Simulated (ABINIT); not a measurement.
Related calculations, starting from PtSe2 (P-3m1).

The structure is trigonal, space group P-3m1 (No. 164). The conventional cell has a = 3.717 Å, b = 3.717 Å, c = 5.820 Å, α = 90.00°, β = 90.00°, γ = 120.00°. Nearest to Pt lie 6 Se at 2.52 Å. Se has 3 Pt at 2.52 Å nearest. Farther neighbours and most contacts between anions are not listed.

```xyz
3
Lattice="3.7173 0.0000 0.0000 -1.8587 3.2193 0.0000 0.0000 0.0000 5.8201" Properties=species:S:1:pos:R:3 pbc="T T T"
Pt    0.0000    0.0000    0.0000
Se    1.8587    1.0731    4.5083
Se    0.0000    2.1462    1.3118
```

The cell and positions are those that the Materials Project relaxed with its own functionals (PBE, PBE+U or r2SCAN), kept fixed. Spin-orbit coupling is left out unless a run names it.

G0W0 on PBE (3×3×2 mesh, Godby-Needs plasmon pole), bands and screening cutoff raised together. Program: ABINIT 10.8.3.

| run | 1000 / bands | G0W0 gap (eV) |
| --- | --- | --- |
| 434 bands, screening to 274.8 eV | 2.304 | 1.522 |
| 309 bands, screening to 214.4 eV | 3.236 | 1.538 |
| 219 bands, screening to 164.9 eV | 4.566 | 1.540 |
| 154 bands, screening to 123.5 eV | 6.494 | 1.525 |
| 83 bands, screening to 68.6 eV | 12.05 | 1.437 |

Q: Fit the values against 1000 / bands by a straight line and predict the withheld run, 112 bands, screening to 93.3 eV (1000 / bands = 8.929). How good is the prediction?

Least squares: the means are x = 5.73 and y = 1.512 eV; Σ(x − x̄)(y − ȳ) = -0.5956 and Σ(x − x̄)² = 59.81, so the slope is -0.009958.

G0W0: 1.569 −0.00996 x eV, with an r.m.s. residual of 0.017 eV. It predicts 1.481 eV; the run gave 1.479 eV, a miss of −0.002 eV, 2 % of the range of the series. The miss is well under the scatter of the fit, which is partly luck.

With all rows in place the slope between neighbours lies between -0.01889 and +0.01717, so the series is no line and its intercept is not to be trusted.

Limits: not at the basis limit; no spin polarisation; d states lean on the start; no spin-orbit coupling; coarse k mesh.

Measured cost of this study's runs, whether or not they are used above (ABINIT, PBE, PtSe2, 3 atoms, cutoff 48 Ha), all on 4 MPI ranks of Arm Neoverse V2, shared host:

| run | k-mesh | bands | screening cutoff | frequencies | wall time |
| --- | --- | --- | --- | --- | --- |
| SCF | 6×6×4 | – | – | – | 90 s |
| states at fixed density | 3×3×2 | 476 | – | – | 8.7 min |
| screening | 3×3×2 | 83 | 2.5 Ha | plasmon pole | 22 s |
| G0W0 self-energy | 3×3×2 | 83 | 2.5 Ha | plasmon pole | 6.5 s |
| screening | 3×3×2 | 112 | 3.4 Ha | plasmon pole | 34 s |
| G0W0 self-energy | 3×3×2 | 112 | 3.4 Ha | plasmon pole | 8.3 s |
| screening | 3×3×2 | 154 | 4.5 Ha | plasmon pole | 55 s |
| G0W0 self-energy | 3×3×2 | 154 | 4.5 Ha | plasmon pole | 16 s |
| screening | 3×3×2 | 219 | 6.1 Ha | plasmon pole | 91 s |
| G0W0 self-energy | 3×3×2 | 219 | 6.1 Ha | plasmon pole | 33 s |
| screening | 3×3×2 | 309 | 7.9 Ha | plasmon pole | 3.5 min |
| G0W0 self-energy | 3×3×2 | 309 | 7.9 Ha | plasmon pole | 1.9 min |
| screening | 3×3×2 | 434 | 10.1 Ha | plasmon pole | 6.5 min |
| G0W0 self-energy | 3×3×2 | 434 | 10.1 Ha | plasmon pole | 4.6 min |

Each time is that of one step. Some steps read the files of earlier runs, which need not all be listed here.

[Paths, hosts, dates, memory and timing lines, banners, echoed tables and standing remarks are left out of the program output.]

[Logs are printed without paths, hosts, clocks, repeated set-up lines and the standing remarks that a program may print on its own settings, such as how far it seeks lower states.]

[Runs of the session that timed out or met a known fault of the program may be left out.]

[Hosts, paths, dates, database ids (printed as entryN), source tags and the programs' standing remarks are cut or masked in the printed files.]

[G0W0 gaps are taken among the corrected bands and points alone; a level outside them can change the order at an edge.]

[Where the unnamed code stands beside ABINIT at settings called matched, ABINIT's density can come from a denser mesh and the files from another edition; pairs whose starting gaps differed by over 0.03 eV were left out, so agreement reads better than it is.]
